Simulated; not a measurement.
**GaBO3 (R-3c): V_B-V_O, q = +1**

Wanted: the geometry of V_B-V_O at charge +1 in GaBO3 (R-3c), and the states that it brings. We take a cell of 80 host atoms with 1 B and 1 O taken out.

Calculated with an electronic-structure code; plane-wave PAW DFT, PBEsol; relaxation and single points of a defect supercell at fixed charge in a uniform background.

## 1. The structure

The cell holds 78 atoms: 16 Ga, 15 B and 47 O. Its edges and angles: a = 10.832 Å, b = 10.832 Å, c = 10.832 Å, α = 50.1°, β = 50.1°, γ = 50.1°. It derives from GaBO3 (space group R-3c). Nearest the centre at fractional (0.625, 0.550, 0.200): O25 at 1.83 Å, O75 at 1.83 Å, Ga41 at 2.39 Å, Ga70 at 2.39 Å, O28 at 2.72 Å, O66 at 2.72 Å, O48 at 2.77 Å, O68 at 2.77 Å. The cell carries charge +1.

Coordinates:

```xyz
78
Lattice="4.5849 2.6471 9.4498 -4.5849 2.6471 9.4498 0.0000 -5.2942 9.4498" Properties=species:S:1:pos:R:3 pbc="T T T"
Ga    0.0000    0.0000    7.0874
Ga    0.0000    0.0000    0.0000
B     0.0000    0.0000    3.5437
B     0.0000    0.0000   10.6311
O     0.9120    1.3235    8.2686
O    -1.6022    0.1281    8.2686
O     0.6902   -1.4516    8.2686
O     1.6022   -0.1281    5.9062
O    -0.6902    1.4516    5.9062
O    -0.9120   -1.3235    5.9062
Ga    0.0000   -2.6471   11.8123
Ga    0.0000   -2.6471    4.7249
B     0.0000   -2.6471    8.2686
B     0.0000   -2.6471   15.3560
O     0.9120   -1.3235   12.9935
O    -1.6022   -2.5190   12.9935
O     0.6902   -4.0987   12.9935
O     1.6022   -2.7752   10.6311
O    -0.6902   -1.1955   10.6311
O    -0.9120   -3.9706   10.6311
Ga   -2.2925    1.3235   11.8123
Ga   -2.2925    1.3235    4.7249
B    -2.2925    1.3235    8.2686
B    -2.2925    1.3235   15.3560
O    -1.3804    2.6471   12.9935
O    -3.8947    1.4516   12.9935
O    -1.6022   -0.1281   12.9935
O    -0.6902    1.1955   10.6311
O    -2.9827    2.7752   10.6311
O    -3.2045    0.0000   10.6311
Ga   -2.2925   -1.3235   16.5372
Ga   -2.2925   -1.3235    9.4498
B    -2.2925   -1.3235   12.9935
B    -2.2925   -1.3235   20.0809
O    -1.3804    0.0000   17.7185
O    -3.8947   -1.1955   17.7185
O    -1.6022   -2.7752   17.7185
O    -0.6902   -1.4516   15.3560
O    -2.9827    0.1281   15.3560
O    -3.2045   -2.6471   15.3560
Ga    2.2925    1.3235   11.8123
Ga    2.2925    1.3235    4.7249
B     2.2925    1.3235    8.2686
B     2.2925    1.3235   15.3560
O     3.2045    2.6471   12.9935
O     2.9827   -0.1281   12.9935
O     3.8947    1.1955   10.6311
O     1.6022    2.7752   10.6311
O     1.3804    0.0000   10.6311
Ga    2.2925   -1.3235   16.5372
Ga    2.2925   -1.3235    9.4498
B     2.2925   -1.3235   12.9935
B     2.2925   -1.3235   20.0809
O     3.2045    0.0000   17.7185
O     0.6902   -1.1955   17.7185
O     2.9827   -2.7752   17.7185
O     3.8947   -1.4516   15.3560
O     1.6022    0.1281   15.3560
O     1.3804   -2.6471   15.3560
Ga    0.0000    2.6471   16.5372
Ga    0.0000    2.6471    9.4498
B     0.0000    2.6471   20.0809
O     0.9120    3.9706   17.7185
O    -1.6022    2.7752   17.7185
O     0.6902    1.1955   17.7185
O     1.6022    2.5190   15.3560
O    -0.6902    4.0987   15.3560
O    -0.9120    1.3235   15.3560
Ga    0.0000    0.0000   21.2622
Ga    0.0000    0.0000   14.1748
B     0.0000    0.0000   17.7185
B     0.0000    0.0000   24.8058
O     0.9120    1.3235   22.4434
O    -1.6022    0.1281   22.4434
O     0.6902   -1.4516   22.4434
O     1.6022   -0.1281   20.0809
O    -0.6902    1.4516   20.0809
O    -0.9120   -1.3235   20.0809
```

Screening for the image-charge correction: ε∞ = (3.90, 3.90, 3.48), ε0 = (10.39, 10.39, 11.08), computed on the host (DFPT, PBEsol).

The cell's shortest repeat is 9.2 Å.

## 2. Relaxation, PBEsol

Random displacements of about 0.05 Å break the site symmetry at the start, so that the relaxation can reach a distorted minimum if there is one. Forces are taken at one point at (¼, ¼, ¼). The cell holds 1 electron fewer than the neutral one, with a uniform background that keeps it neutral on the whole.

Contents of qp1.relax/input.yaml:

```yaml
crystal:
  lattice:
    - [2.29245231, 1.32354796, 4.72492267]
    - [-2.29245231, 1.32354796, 4.72492267]
    - [0.0, -2.64709591, 4.72492267]
  atoms:
    - { symbol: Ga, position: [0.5, 0.5, 0.5] }
    - { symbol: Ga, position: [0.0, 0.0, 0.0] }
    - { symbol: B, position: [0.25, 0.25, 0.25] }
    - { symbol: B, position: [0.75, 0.75, 0.75] }
    - { symbol: O, position: [0.94892307, 0.55107693, 0.25] }
    - { symbol: O, position: [0.25, 0.94892307, 0.55107693] }
    - { symbol: O, position: [0.55107693, 0.25, 0.94892307] }
    - { symbol: O, position: [0.75, 0.05107693, 0.44892307] }
    - { symbol: O, position: [0.44892307, 0.75, 0.05107693] }
    - { symbol: O, position: [0.05107693, 0.44892307, 0.75] }
  supercell: [2, 2, 2]
  defects: [{ vacancy: 62 }, { vacancy: 45 }]
total_charge: 1
basis:
  ecutwfc: 420
  xc_grid: 2
hamiltonian:
  xc: pbesol
kpoints:
  mp_grid: { grid: [1, 1, 1], shift: [0.25, 0.25, 0.25] }
scf:
  occupations: { method: fixed }
  max_iter: 60
output:
  forces: true
  charged_corrections:
    epsilon: [3.9, 3.9, 3.48]
    static_epsilon: [10.39, 10.39, 11.08]
    defect_position: [0.625, 0.549731, 0.200269]
relax:
  f_tol: 0.02
  max_steps: 80
  random_displacement: { amplitude: 0.05, seed: 6870 }
checkpoint:
  write: "../qp1.relax.run"
  compress: false
  write_wavefunctions: true
  write_every: 100000
```

On the command line:

```sh
dft run input.yaml --threads 4 --pin off --max-ram 14131MiB --backend cpu --events-out ev --progress --plain --runs-dir out
```

Numbers of over 12 decimals in the logs are rounded to 6 here.

Log:

```text
[... repeated set-up lines and file paths are left out, and long positions are rounded to six places ...]
Engine: dft, aarch64-unknown-linux-gnu
Pseudopotentials: kind: paw
Pseudopotential: Ga, paw, valence charge 13, recommended cutoff 420 eV (normal), Ga.paw
Pseudopotential: B, paw, valence charge 3, recommended cutoff 420 eV (normal), B.paw
Pseudopotential: O, paw, valence charge 6, recommended cutoff 420 eV (normal), O.paw
Functional definition: PBEsol
  exchange = pbesol_x
  correlation = pbesol_c
Crystal: 78 atoms, lattice volume = 688.139 Å³
Basis set: ecut = 420 eV, 13447 PW (Γ), exchange–correlation on 150×150×150 points (8 copies of the dense FFT grid, shifted against one another)
Bands: 345, of which v1, the nominal top of the filled ones, is band 267 counted from 1 (266 counted from 0)
Symmetry: 1 space group operations
k-points: 1
Non-local potential: Ga, projectors of the file, l = 0: 2, l = 1: 2, l = 2: 3, l = 3: 1
Non-local potential: B, projectors of the file, l = 0: 2, l = 1: 2, l = 2: 1
Non-local potential: O, projectors of the file, l = 0: 2, l = 1: 2, l = 2: 1
PAW form: soft (Blöchl's): semilocal exchange-correlation on the pseudo side does not see the compensation charge
PAW frozen core: Ga, regenerated for the run's functional, and the local potential with it (the file was generated under x = pbe(κ = 0.804, μ = 0.219515), c = pbe(β = 0.066725))
PAW frozen core: B, regenerated for the run's functional, and the local potential with it (the file was generated under x = pbe(κ = 0.804, μ = 0.219515), c = pbe(β = 0.066725))
PAW frozen core: O, regenerated for the run's functional, and the local potential with it (the file was generated under x = pbe(κ = 0.804, μ = 0.219515), c = pbe(β = 0.066725))
PAW one-centre angular grid: Ga, 590 points (default); XC on 64 Gauss nodes
PAW one-centre angular grid: B, 110 points (default); XC on 64 Gauss nodes
PAW one-centre angular grid: O, 110 points (default); XC on 64 Gauss nodes
Initial density: superposition of atomic densities (neutral atoms scaled as one to the charged cell's electrons: chi_scale 0, normalization atom), corrected by the library's trained network
Initial wavefunctions: pseudopotential atomic-orbital guess
Functional: x = pbesol(κ = 0.804, μ = 0.123457), c = pbesol(β = 0.046)
SCF iter   1: F=—  HF=-88592.136238 eV  |F-HF|=—  |Δ(HF+E_count)|=         —  Δρ=2.56e-2  dr2=5.83e0  ethr=1.77e-3  ⟨swp⟩=5.0  Hψ=1069  notcnv=0  defer=76
preconditioner: auto → Resta (q_TF=auto, 2.615 Å⁻¹)  ε∞=4.3  [insulator: Δε(μ)=0.543 eV  Ē_g=17.999 eV  n_scr=210 (ndim 8)  ℏωp=32.7 eV  f_vac=0.009  ε∞_Penn≈4.3]
SCF iter   2: F=—  HF=-88591.060838 eV  |F-HF|=—  |Δ(HF+E_count)|=    1.08e0  Δρ=2.76e-2  dr2=4.64e0  ethr=1.09e-3  ⟨swp⟩=3.0  Hψ=581  notcnv=0  defer=76
SCF iter   3: F=—  HF=-88591.140704 eV  |F-HF|=—  |Δ(HF+E_count)|=   7.99e-2  Δρ=1.80e-2  dr2=2.57e0  ethr=8.69e-4  ⟨swp⟩=3.0  Hψ=581  notcnv=0  defer=76
SCF iter   4: F=—  HF=-88590.964284 eV  |F-HF|=—  |Δ(HF+E_count)|=   1.76e-1  Δρ=1.45e-2  dr2=1.47e0  ethr=4.81e-4  ⟨swp⟩=2.0  Hψ=359  notcnv=0  defer=74
SCF iter   5: F=—  HF=-88590.814868 eV  |F-HF|=—  |Δ(HF+E_count)|=   1.49e-1  Δρ=8.56e-3  dr2=5.63e-1  ethr=2.76e-4  ⟨swp⟩=2.0  Hψ=495  notcnv=0  defer=75
SCF iter   6: F=—  HF=-88590.758534 eV  |F-HF|=—  |Δ(HF+E_count)|=   5.63e-2  Δρ=1.59e-2  dr2=1.21e0  ethr=1.05e-4  ⟨swp⟩=2.0  Hψ=360  notcnv=0  defer=76
SCF iter   7: F=—  HF=-88590.733178 eV  |F-HF|=—  |Δ(HF+E_count)|=   2.54e-2  Δρ=4.14e-3  dr2=9.13e-2  ethr=1.05e-4  ⟨swp⟩=2.0  Hψ=273  notcnv=0  defer=76
SCF iter   8: F=—  HF=-88590.730935 eV  |F-HF|=—  |Δ(HF+E_count)|=   2.24e-3  Δρ=4.41e-3  dr2=8.26e-2  ethr=1.71e-5  ⟨swp⟩=2.0  Hψ=275  notcnv=0  defer=76
SCF iter   9: F=—  HF=-88590.732982 eV  |F-HF|=—  |Δ(HF+E_count)|=   2.05e-3  Δρ=6.52e-3  dr2=1.77e-1  ethr=1.55e-5  ⟨swp⟩=2.0  Hψ=276  notcnv=0  defer=76
SCF iter  10: F=—  HF=-88590.728289 eV  |F-HF|=—  |Δ(HF+E_count)|=   4.69e-3  Δρ=3.27e-3  dr2=4.15e-2  ethr=1.55e-5  ⟨swp⟩=2.0  Hψ=273  notcnv=0  defer=73
SCF iter  11: F=—  HF=-88590.726843 eV  |F-HF|=—  |Δ(HF+E_count)|=   1.45e-3  Δρ=1.48e-3  dr2=1.04e-2  ethr=7.77e-6  ⟨swp⟩=2.0  Hψ=274  notcnv=0  defer=73
SCF iter  12: F=—  HF=-88590.726503 eV  |F-HF|=—  |Δ(HF+E_count)|=   3.39e-4  Δρ=4.98e-4  dr2=1.47e-3  ethr=1.95e-6  ⟨swp⟩=2.0  Hψ=275  notcnv=0  defer=73
SCF iter  13: F=—  HF=-88590.727543 eV  |F-HF|=—  |Δ(HF+E_count)|=   1.04e-3  Δρ=1.80e-4  dr2=1.01e-4  ethr=2.75e-7  ⟨swp⟩=2.0  Hψ=274  notcnv=0  defer=73
SCF iter  14: F=—  HF=-88590.727540 eV  |F-HF|=—  |Δ(HF+E_count)|=   2.89e-6  Δρ=9.75e-5  dr2=6.29e-5  ethr=1.90e-8  ⟨swp⟩=2.0  Hψ=494  notcnv=0  defer=73
SCF iter  15: F=—  HF=-88590.727540 eV  |F-HF|=—  |Δ(HF+E_count)|=   3.47e-7  Δρ=6.41e-5  dr2=1.57e-5  ethr=1.18e-8  ⟨swp⟩=2.0  Hψ=274  notcnv=0  defer=73
SCF iter  16: F=—  HF=-88590.727544 eV  |F-HF|=—  |Δ(HF+E_count)|=   3.32e-6  Δρ=1.11e-4  dr2=7.01e-5  ethr=1.87e-9  ⟨swp⟩=3.0  Hψ=838  notcnv=0  recentre
SCF iter  17: F=-88590.727541 eV  HF=-88590.727542 eV  |F-HF|=1.41e-6  |Δ(HF+E_count)|=   1.27e-6  Δρ=2.73e-5  dr2=2.95e-6  ethr=1.87e-9  ⟨swp⟩=2.0  Hψ=849  notcnv=0
SCF 1 converged in 17 iterations: F = -88590.727541 eV  dr2 = 2.95e-6
  greatest PAW one-centre occupation: 0.998 electrons in one spin orbital (limit 2), on the Ga atom at site 10 (counted from 0), in its partial waves of l = 2
relax step   1: F+E_penalty+E_count = -88590.72754105 eV  Δ(F+E_penalty+E_count) = +0.000e0 eV  max|allowed force component| = 4.374e0 eV/Å  Δτ_max = 0.0000 Å  (17 SCF iters, dr2 threshold 1.00e-5 eV, accepted)
[... the SCF cycles and remarks between the steps are left out from here to the last step ...]
relax step   2: F+E_penalty+E_count = -88592.95667980 eV  Δ(F+E_penalty+E_count) = -2.229e0 eV  max|allowed force component| = 2.375e0 eV/Å  Δτ_max = 0.1353 Å  (12 SCF iters, dr2 threshold 1.00e-4 eV, accepted)
relax step   3: F+E_penalty+E_count = -88593.81395493 eV  Δ(F+E_penalty+E_count) = -8.573e-1 eV  max|allowed force component| = 8.833e-1 eV/Å  Δτ_max = 0.1256 Å  (8 SCF iters, dr2 threshold 1.00e-4 eV, accepted)
relax step   4: F+E_penalty+E_count = -88594.06266696 eV  Δ(F+E_penalty+E_count) = -2.487e-1 eV  max|allowed force component| = 1.355e0 eV/Å  Δτ_max = 0.0887 Å  (7 SCF iters, dr2 threshold 1.00e-4 eV, accepted)
relax step   5: F+E_penalty+E_count = -88594.75223453 eV  Δ(F+E_penalty+E_count) = -6.896e-1 eV  max|allowed force component| = 1.335e0 eV/Å  Δτ_max = 0.1952 Å  (6 SCF iters, dr2 threshold 1.00e-4 eV, accepted)
relax step   6: F+E_penalty+E_count = -88593.97844815 eV  Δ(F+E_penalty+E_count) = +7.738e-1 eV  max|allowed force component| = 7.971e0 eV/Å  Δτ_max = 0.1948 Å  (6 SCF iters, dr2 threshold 1.00e-4 eV, rejected (line search))
relax step   7: F+E_penalty+E_count = -88594.91214751 eV  Δ(F+E_penalty+E_count) = -1.599e-1 eV  max|allowed force component| = 3.807e-1 eV/Å  Δτ_max = 0.0974 Å  (10 SCF iters, accepted)
relax step   8: F+E_penalty+E_count = -88594.86188445 eV  Δ(F+E_penalty+E_count) = +5.026e-2 eV  max|allowed force component| = 3.393e-1 eV/Å  Δτ_max = 0.1000 Å  (7 SCF iters, dr2 threshold 1.18e-5 eV, rejected (line search))
relax step   9: F+E_penalty+E_count = -88594.92339710 eV  Δ(F+E_penalty+E_count) = -1.125e-2 eV  max|allowed force component| = 1.914e-1 eV/Å  Δτ_max = 0.0466 Å  (9 SCF iters, accepted)
relax step  10: F+E_penalty+E_count = -88594.93148745 eV  Δ(F+E_penalty+E_count) = -8.090e-3 eV  max|allowed force component| = 2.528e-2 eV/Å  Δτ_max = 0.0209 Å  (6 SCF iters, dr2 threshold 2.98e-6 eV, accepted)
relax step  11: F+E_penalty+E_count = -88594.93211551 eV  Δ(F+E_penalty+E_count) = -6.281e-4 eV  max|allowed force component| = 5.220e-2 eV/Å  Δτ_max = 0.0750 Å  (9 SCF iters, accepted)
relax step  12: F+E_penalty+E_count = -88594.93362850 eV  Δ(F+E_penalty+E_count) = -1.513e-3 eV  max|allowed force component| = 2.842e-2 eV/Å  Δτ_max = 0.0651 Å  (9 SCF iters, accepted)
SCF iter   1: F=—  HF=-88594.935539 eV  |F-HF|=—  |Δ(HF+E_count)|=         —  Δρ=2.62e-3  dr2=1.14e-2  ethr=2.07e-5  ⟨swp⟩=5.0  Hψ=701  notcnv=0  defer=76
SCF iter   2: F=—  HF=-88594.933228 eV  |F-HF|=—  |Δ(HF+E_count)|=   2.31e-3  Δρ=1.25e-3  dr2=2.38e-3  ethr=2.13e-6  ⟨swp⟩=3.0  Hψ=625  notcnv=0  defer=76
SCF iter   3: F=—  HF=-88594.933012 eV  |F-HF|=—  |Δ(HF+E_count)|=   2.16e-4  Δρ=4.75e-4  dr2=5.69e-4  ethr=4.47e-7  ⟨swp⟩=2.0  Hψ=540  notcnv=0  defer=74
SCF iter   4: F=—  HF=-88594.932982 eV  |F-HF|=—  |Δ(HF+E_count)|=   2.95e-5  Δρ=8.03e-5  dr2=1.79e-5  ethr=1.07e-7  ⟨swp⟩=2.0  Hψ=541  notcnv=0  defer=73
SCF iter   5: F=—  HF=-88594.934049 eV  |F-HF|=—  |Δ(HF+E_count)|=   1.07e-3  Δρ=1.84e-5  dr2=1.82e-6  ethr=3.35e-9  ⟨swp⟩=2.0  Hψ=539  notcnv=0  defer=73
SCF iter   6: F=—  HF=-88594.934049 eV  |F-HF|=—  |Δ(HF+E_count)|=   5.91e-8  Δρ=8.39e-6  dr2=3.99e-7  ethr=3.42e-10  ⟨swp⟩=2.0  Hψ=539  notcnv=0  defer=73
SCF iter   7: F=-88594.934049 eV  HF=-88594.934049 eV  |F-HF|=1.84e-8  |Δ(HF+E_count)|=   3.45e-8  Δρ=2.82e-6  dr2=5.29e-8  ethr=1.87e-11  ⟨swp⟩=4.0  Hψ=1104  notcnv=0
SCF 13 converged in 7 iterations: F = -88594.934049 eV  dr2 = 5.29e-8
relax step  13: F+E_penalty+E_count = -88594.93404897 eV  Δ(F+E_penalty+E_count) = -4.205e-4 eV  max|allowed force component| = 3.682e-3 eV/Å  Δτ_max = 0.0198 Å  (7 SCF iters, accepted)
NSCF: frozen V_eff on 1 k-points
the band table was solved once a step of the walk had ended and its energy, with any forces and stress, was formed, with the checks that follow a solve (1429 applications of the Hamiltonian). They found nothing against the state; [...]
SCF converged after 7 iterations
Free energy (F): -88594.934049 eV
Harris-Foulkes:  -88594.934049 eV  (|F-HF|=1.84e-8)
Internal energy: -88594.934049 eV  (E = F + TS)
E sigma→0 (E₀):  -88594.934049 eV
Fermi energy:    8.375126 eV
--- Per-component energies (eV) ---
  E_band       = -718.346386
  E_kinetic    = 10852.135129
  E_local      = -44993.903566  (includes V_loc(G=0)·N_el)
  E_nonlocal   = 9424.714254
  E_hartree    = 19232.382569
  E_xc         = -4942.842138
  E_vxc        = -5829.497306  (∫ρ·V_xc dr)
  E_paw        = -39691.623716  (= ΣΔE_a)
  E_vpaw       = -8636.679248  (= ΣTr[D̂ρ^β])
  E_aug_tail   = 0.116009  (compensation charges beyond the density's cutoff)
  E_ewald      = -38491.599432
  E_core_change = 15.686841  (= ΣΔE_core)
  E_smearing   = -0.000000  (= −TS)
  E_closure    = 0.000000  (closes the sum)
  E_deformation_potential = 16.736983  (in the stress; not in F)
  Σ components = -88594.934049   (vs F -88594.934049, Δ=0.00e0)
--- Forces (eV/Å), atoms counted from 1 ---
  atom   1  Ga     0.00024467     0.00052609     0.00068321
  atom   2  Ga    -0.00126483    -0.00033634     0.00102496
  [... 22 atoms left out ...]
  atom  25  O     -0.00356144    -0.00162162    -0.00094237
  [... 1 atom left out ...]
  atom  27  O      0.00018010    -0.00040436    -0.00006879
  atom  28  O     -0.00060105     0.00025913     0.00043782
  [... 12 atoms left out ...]
  atom  41  Ga    -0.00000232     0.00085726    -0.00141566
  [... 3 atoms left out ...]
  atom  45  O      0.00002729    -0.00032341     0.00022847
  [... 2 atoms left out ...]
  atom  48  O     -0.00090449     0.00052540    -0.00116524
  [... 17 atoms left out ...]
  atom  66  O      0.00042307     0.00101603     0.00073845
  [... 1 atom left out ...]
  atom  68  O     -0.00034463    -0.00050439     0.00024771
  [... 1 atom left out ...]
  atom  70  Ga    -0.00111857    -0.00167456     0.00062674
  [... 4 atoms left out ...]
  atom  75  O      0.00181027     0.00275204     0.00214998
  [... 3 atoms left out ...]
  max |Σ_I F_I| component: 2.87e-5 eV/Å
--- Charged-cell corrections in eV (Makov–Payne, q = +1.000 e, ε = [10.390, 10.390, 11.080]) ---
  F (periodic)     = -88594.934049  (uncorrected; the corrections below are reported, never added to it)
  E_corr1          = +0.220341  (monopole, q²α_M/2ε̄L, of the cell on which ε is isotropic)
  F Makov-Payne    = -88594.713708  (F + E_corr1; no measured alignment; for a localised charge, not one spread in a band: unchecked)
  no potential alignment in this run, which stands beside a crystal: run the host's input off dft write-host-input, and read the two finished runs by dft place-levels (neither reads a slab, a wire or a sheet, whose cell leaves a vacuum)
--- Band table (eV) ---
  k-point 0: bands = ["-12.5933", "-12.2894", "-12.1177", "-11.8228", [... 337 left out ...] "19.8703", "19.9650", "20.0401", "20.0786"]
--- Relaxed structure (13 steps of the walk, 11 accepted, 0 SCFs on fresh bases) ---
  F+E_penalty+E_count = -88594.93404897 eV   max|allowed force component| = 3.682e-3 eV/Å
  atoms:
    - { symbol: Ga, position: [0.250460, 0.245712, 0.255562] }
    - { symbol: Ga, position: [0.001550, -0.004673, -0.001289] }
    [... 22 atoms left out ...]
    - { symbol: O, position: [0.517735, 0.767440, 0.091569] }
    [... 1 atom left out ...]
    - { symbol: O, position: [0.275620, 0.627909, 0.474418] }
    - { symbol: O, position: [0.387563, 0.522415, 0.225095] }
    [... 12 atoms left out ...]
    - { symbol: Ga, position: [0.764835, 0.226024, 0.240402] }
    [... 3 atoms left out ...]
    - { symbol: O, position: [0.973014, 0.276986, 0.121848] }
    [... 2 atoms left out ...]
    - { symbol: O, position: [0.727018, 0.372940, 0.027354] }
    [... 17 atoms left out ...]
    - { symbol: O, position: [0.864212, 0.523338, 0.225455] }
    [... 1 atom left out ...]
    - { symbol: O, position: [0.523480, 0.721431, 0.374015] }
    [... 1 atom left out ...]
    - { symbol: Ga, position: [0.484149, 0.509020, 0.524227] }
    [... 4 atoms left out ...]
    - { symbol: O, position: [0.695259, 0.659054, 1.003044] }
    [... 3 atoms left out ...]
```

Elapsed: 3.3 min, on 4 threads of Arm Neoverse V1, shared host; peak memory 1.7 GiB; 12 min of CPU time.

The steps of the relaxation:

```tsv
step	energy less that of the first step (eV)	largest force component (eV/Å)
1	0.0000	4.3743
2	-2.2291	2.3748
3	-3.0864	0.8833
4	-3.3351	1.3554
5	-4.0247	1.3349
6	-3.2509	7.9706
7	-4.1846	0.3807
8	-4.1343	0.3393
9	-4.1959	0.1914
10	-4.2039	0.0253
11	-4.2046	0.0522
12	-4.2061	0.0284
13	-4.2065	0.0037
```

Relaxation steps 6, 8 were tried and not accepted.

The atoms that moved most (Å, from the sites as typed, ahead of the random displacement, the mean shift of all atoms taken out):

```tsv
atom	dx	dy	dz	length
O75	-0.525	-0.273	-0.161	0.613
O25	0.235	0.271	0.023	0.359
Ga70	-0.115	-0.145	0.171	0.252
Ga41	0.177	0.028	-0.171	0.248
O15	-0.073	0.123	0.024	0.145
O46	-0.068	0.125	-0.020	0.144
O74	-0.072	0.122	0.007	0.141
O78	-0.033	0.031	-0.126	0.133
```

The largest force component ends at 0.0037 eV/Å, within the tolerance of 0.02 eV/Å. The energy fell by 4.21 eV, counted from the randomly displaced start.

Neighbours of the ideal centre at the end:

```tsv
atom	distance (Å)
O75	1.539
O25	1.724
O66	2.594
O28	2.600
Ga70	2.616
Ga41	2.617
O68	2.724
O48	2.762
```

Among the atoms that came to bonding distance: O25–O75 1.48 Å (from 2.39).

(Part 1 of 2 ends here.)

[Logs are printed without paths, hosts, clocks, repeated set-up lines and the standing remarks that a program may print on its own settings, such as how far it seeks lower states.]

[Hosts, paths, dates, database ids (printed as entryN), source tags and the programs' standing remarks are cut or masked in the printed files.]

[A defect's name tells the site on which it was built; relaxed atoms can leave that site.]

[For some hosts the program warned that the k-mesh of the response run may be too coarse for force constants and the static dielectric constant; such warnings are not shown here.]
